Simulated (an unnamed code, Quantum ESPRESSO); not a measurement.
# Optical response of a layer of HfS2 (model structure), part 2 of 4

A sheet has no bulk dielectric constant, so the results for HfS2 (model structure) are given per area. The cell was made here by substitution or stacking, whether or not such a phase is known. The cell is first relaxed with the unnamed code.

Quantum ESPRESSO 7.5; DFT, PBE, plane waves with norm-conserving potentials (PseudoDojo), scalar-relativistic, independent-particle optical response without local fields and without the non-local commutator.

So far: Set-up; Relaxation.

### 3. Ground state

First the ground state: is it a metal or has it a gap?

This step: DFT, PBE, plane waves with norm-conserving potentials (PseudoDojo), scalar-relativistic, ground state (Quantum ESPRESSO 7.5).

The cell differs from the one that the last finished run ended in (c 29.615 → 18.805 Å).

File scf.in:

```
&control
  calculation = 'scf'
  prefix = 'x'
  outdir = './tmp'
  pseudo_dir = './'
  verbosity = 'high'
/
&system
  ibrav = 0
  nat = 3
  ntyp = 2
  ecutwfc = 70
  occupations = 'smearing'
  smearing = 'fd'
  degauss = 0.003675
  nbnd = 16
/
&electrons
  conv_thr = 1e-09
  electron_maxstep = 100
/
ATOMIC_SPECIES
  Hf 1.0 Hf.upf
  S 1.0 S.upf
CELL_PARAMETERS angstrom
  3.653831504796 -0.000080490869 0.000000000000
  1.826985459536 3.164270658867 0.000000000000
  0.000000000000 0.000000000000 18.805061010000
ATOMIC_POSITIONS crystal
  Hf 0.999665981400 0.999665981400 0.500000000000
  S 0.332999314733 0.332999314733 0.576812532700
  S 0.666332648067 0.666332648067 0.423187467300
K_POINTS automatic
  7 7 1 0 0 0
```

The run is started by

```bash
mpirun -n 4 pw.x -nk 4 -in scf.in
```

The program printed:

```text
for quantum simulation of materials; please cite

     G-vector sticks info
     --------------------
     sticks:   dense  smooth     PW     G-vecs:    dense   smooth      PW
     Sum         925     925    265               116277   116277   18127

     Using Slab Decomposition

     bravais-lattice index     =            0
     lattice parameter (alat)  =       6.9047  a.u.
     unit-cell volume          =    1467.2327 (a.u.)^3
     number of atoms/cell      =            3
     number of atomic types    =            2
     number of electrons       =        24.00
     number of Kohn-Sham states=           16
     kinetic-energy cutoff     =      70.0000  Ry
     charge density cutoff     =     280.0000  Ry
     scf convergence threshold =      1.0E-09
     mixing beta               =       0.7000
     number of iterations used =            8  plain     mixing
     Exchange-correlation= PBE
                           (   1   4   3   4   0   0   0)

     celldm(1)=   6.904741  celldm(2)=   0.000000  celldm(3)=   0.000000
     celldm(4)=   0.000000  celldm(5)=   0.000000  celldm(6)=   0.000000

     crystal axes: (cart. coord. in units of alat)
               a(1) = (   1.000000  -0.000022   0.000000 )
               a(2) = (   0.500019   0.866014   0.000000 )
               a(3) = (   0.000000   0.000000   5.146669 )

     reciprocal axes: (cart. coord. in units 2 pi/alat)
               b(1) = (  0.999987 -0.577372  0.000000 )
               b(2) = (  0.000025  1.154701 -0.000000 )
               b(3) = ( -0.000000  0.000000  0.194300 )

     ./Hf.upf
     Pseudo is Norm-conserving + core correction, Zval = 12.0
     Generated using ONCVPSP code by D. R. Hamann
     Using radial grid of 1656 points,  8 beta functions with:
                l(1) =   0
                l(2) =   0
                l(3) =   1
                l(4) =   1
                l(5) =   2
                l(6) =   2
                l(7) =   3
                l(8) =   3

     ./S.upf
     Pseudo is Norm-conserving + core correction, Zval =  6.0
     Generated using ONCVPSP code by D. R. Hamann
     Using radial grid of 1146 points,  6 beta functions with:
                l(1) =   0
                l(2) =   0
                l(3) =   1
                l(4) =   1
                l(5) =   2
                l(6) =   2

     atomic species   valence    mass     pseudopotential
     Hf               12.00     1.00000     Hf( 1.00)
     S                 6.00     1.00000     S ( 1.00)

     No symmetry found

                                    s                        frac. trans.

     [... symmetry matrices left out ...]
   Cartesian axes

     site n.     atom                  positions (alat units)
         1        Hf     tau(   1) = (   1.4995180   0.8657031   2.5733345  )
         2        S      tau(   2) = (   0.4995053   0.2883749   2.9686631  )
         3        S      tau(   3) = (   0.9995117   0.5770390   2.1780058  )

   Crystallographic axes

     site n.     atom                  positions (cryst. coord.)
         1        Hf     tau(   1) = (  0.9996660  0.9996660  0.5000000  )
         2        S      tau(   2) = (  0.3329993  0.3329993  0.5768125  )
         3        S      tau(   3) = (  0.6663326  0.6663326  0.4231875  )

     number of k points=    25  Fermi-Dirac smearing, width (Ry)=  0.0037
                       cart. coord. in units 2pi/alat
        k(    1) = (   0.0000000   0.0000000   0.0000000), wk =   0.0408163
        k(    2) = (   0.0000036   0.1649572   0.0000000), wk =   0.0816327
        k(    3) = (   0.0000073   0.3299144   0.0000000), wk =   0.0816327
        k(    4) = (   0.0000109   0.4948717   0.0000000), wk =   0.0816327
        k(    5) = (   0.1428626   0.2474327   0.0000000), wk =   0.0816327
        k(    6) = (   0.1428662   0.4123899   0.0000000), wk =   0.0816327
        k(    7) = (   0.1428444  -0.5773534   0.0000000), wk =   0.0816327
        k(    8) = (   0.1428481  -0.4123962   0.0000000), wk =   0.0816327
        k(    9) = (   0.2856998  -0.6598352   0.0000000), wk =   0.0816327
        k(   10) = (  -0.1428553   0.0824818   0.0000000), wk =   0.0816327
        k(   11) = (   0.1428590   0.0824755   0.0000000), wk =   0.0816327
        k(   12) = (  -0.2857107   0.1649635   0.0000000), wk =   0.0816327
        k(   13) = (   0.2857179   0.1649509   0.0000000), wk =   0.0816327
        k(   14) = (  -0.4285660   0.2474453   0.0000000), wk =   0.0816327
        k(   15) = (   0.4285769   0.2474264   0.0000000), wk =   0.0816327
        k(   16) = (  -0.1428517   0.2474390   0.0000000), wk =   0.0816327
[...]
cryst. coord.
[...]
k(   18) = (  -0.2857143   0.1428571   0.0000000), wk =   0.0816327
        k(   19) = (   0.4285714   0.2857143   0.0000000), wk =   0.0816327
        k(   20) = (   0.5714286   0.1428571   0.0000000), wk =   0.0816327
        k(   21) = (  -0.4285714  -0.5714286   0.0000000), wk =   0.0816327
        k(   22) = (   0.4285714   0.1428571   0.0000000), wk =   0.0816327
        k(   23) = (  -0.2857143  -0.4285714   0.0000000), wk =   0.0816327
        k(   24) = (   0.7142857   0.2857143   0.0000000), wk =   0.0816327
        k(   25) = (  -0.4285714  -0.7142857   0.0000000), wk =   0.0816327

     Dense  grid:   116277 G-vectors     FFT dimensions: (  40,  40, 192)

     Initial potential from superposition of free atoms

     starting charge      23.9981, renormalised to      24.0000

     negative rho (up, down):  2.804E-05 0.000E+00
     Starting wfcs are   18 randomized atomic wfcs

     Self-consistent Calculation

     iteration #  1     ecut=    70.00 Ry     beta= 0.70
     Davidson diagonalization with overlap

------------------
     ethr =  1.00E-02,  avg # of iterations =  3.7

     total energy              =    -157.20594456 Ry
     estimated scf accuracy    <       0.24609423 Ry

     iteration #  2     ecut=    70.00 Ry     beta= 0.70
     Davidson diagonalization with overlap

------------------
     ethr =  1.03E-03,  avg # of iterations =  4.2

     total energy              =    -157.19582778 Ry
     estimated scf accuracy    <       0.57702716 Ry

     iteration #  3     ecut=    70.00 Ry     beta= 0.70
     Davidson diagonalization with overlap

------------------
     ethr =  1.03E-03,  avg # of iterations =  2.5

     total energy              =    -157.31853080 Ry
     estimated scf accuracy    <       0.01511868 Ry

     iteration #  4     ecut=    70.00 Ry     beta= 0.70
     Davidson diagonalization with overlap

------------------
     ethr =  6.30E-05,  avg # of iterations =  3.0

     negative rho (up, down):  3.573E-07 0.000E+00

     total energy              =    -157.32162455 Ry
     estimated scf accuracy    <       0.00151338 Ry

     iteration #  5     ecut=    70.00 Ry     beta= 0.70
     Davidson diagonalization with overlap

------------------
     ethr =  6.31E-06,  avg # of iterations =  4.2

     total energy              =    -157.32189467 Ry
     estimated scf accuracy    <       0.00002152 Ry

     iteration #  6     ecut=    70.00 Ry     beta= 0.70
     Davidson diagonalization with overlap

------------------
     ethr =  8.97E-08,  avg # of iterations =  5.9

     total energy              =    -157.32191088 Ry
     estimated scf accuracy    <       0.00002409 Ry

     iteration #  7     ecut=    70.00 Ry     beta= 0.70
     Davidson diagonalization with overlap

------------------
     ethr =  8.97E-08,  avg # of iterations =  2.0

     total energy              =    -157.32191486 Ry
     estimated scf accuracy    <       0.00000114 Ry

     iteration #  8     ecut=    70.00 Ry     beta= 0.70
     Davidson diagonalization with overlap

------------------
     ethr =  4.74E-09,  avg # of iterations =  3.1

     total energy              =    -157.32191510 Ry
     estimated scf accuracy    <       0.00000028 Ry

     iteration #  9     ecut=    70.00 Ry     beta= 0.70
     Davidson diagonalization with overlap

------------------
     ethr =  1.16E-09,  avg # of iterations =  2.0

     total energy              =    -157.32191515 Ry
     estimated scf accuracy    <       0.00000001 Ry

     iteration # 10     ecut=    70.00 Ry     beta= 0.70
     Davidson diagonalization with overlap

------------------
     ethr =  4.71E-11,  avg # of iterations =  4.0

     total energy              =    -157.32191516 Ry
     estimated scf accuracy    <          7.8E-09 Ry

     iteration # 11     ecut=    70.00 Ry     beta= 0.70
     Davidson diagonalization with overlap

------------------
     ethr =  3.26E-11,  avg # of iterations =  2.0

     End of self-consistent calculation

          k = 0.0000 0.0000 0.0000 ( 14477 PWs)   bands (ev):

   -64.2500 -32.8769 -32.7731 -32.7731 -14.9880 -13.6065  -6.2079  -4.8258
    -4.8258  -3.0615  -2.2424  -2.2424  -0.1424  -0.1424   0.6063   3.0912

     occupation numbers
     1.0000   1.0000   1.0000   1.0000   1.0000   1.0000   1.0000   1.0000
     1.0000   1.0000   1.0000   1.0000   0.0000   0.0000   0.0000   0.0000

          k = 0.0000 0.1650 0.0000 ( 14506 PWs)   bands (ev):

   -64.2489 -32.8704 -32.8072 -32.7808 -14.7657 -13.6238  -5.9683  -5.2071
    -4.7144  -3.4228  -2.7214  -2.6988  -0.2017   0.4562   1.0133   2.7222

     occupation numbers
     1.0000   1.0000   1.0000   1.0000   1.0000   1.0000   1.0000   1.0000
     1.0000   1.0000   1.0000   1.0000   0.0000   0.0000   0.0000   0.0000

          k = 0.0000 0.3299 0.0000 ( 14524 PWs)   bands (ev):

   -64.2465 -32.8832 -32.8553 -32.7980 -14.2360 -13.6428  -5.8891  -5.3884
    -4.7168  -4.5565  -3.2011  -2.8453  -0.6181   1.2873   1.5969   3.0335

     occupation numbers
     1.0000   1.0000   1.0000   1.0000   1.0000   1.0000   1.0000   1.0000
     1.0000   1.0000   1.0000   1.0000   0.0000   0.0000   0.0000   0.0000

     [... further k points left out ...]

     the Fermi energy is    -1.5843 ev

!    total energy              =    -157.32191516 Ry
     estimated scf accuracy    <          6.4E-10 Ry
     smearing contrib. (-TS)   =      -0.00000002 Ry
     internal energy E=F+TS    =    -157.32191514 Ry

     The total energy is F=E-TS. E is the sum of the following terms:
     one-electron contribution =    -670.28796579 Ry
     hartree contribution      =     334.33418462 Ry
     xc contribution           =     -41.21127111 Ry
     ewald contribution        =     219.84313715 Ry

     convergence has been achieved in  11 iterations

     XML data file, charge density, pseudopotentials, collected wavefunctions

=------------------------------------------------------------------------------=
   JOB DONE.
=------------------------------------------------------------------------------=
```

Numbers from this step:

* total energy: -157.3 Ry
* gap on the k-mesh: 1.371 eV
* direct gap on the mesh: 2.1 eV

There is a gap, 1.37 eV on this mesh (points off the mesh can give less), so no carriers' term is needed.

(Continued in part 3 of 4.)

[Machine, clock, banner and «Message from routine» lines are left out of the logs.]

[Logs are printed without paths, hosts, clocks, repeated set-up lines and the standing remarks that a program may print on its own settings, such as how far it seeks lower states.]

[Hosts, paths, dates, database ids (printed as entryN), source tags and the programs' standing remarks are cut or masked in the printed files.]
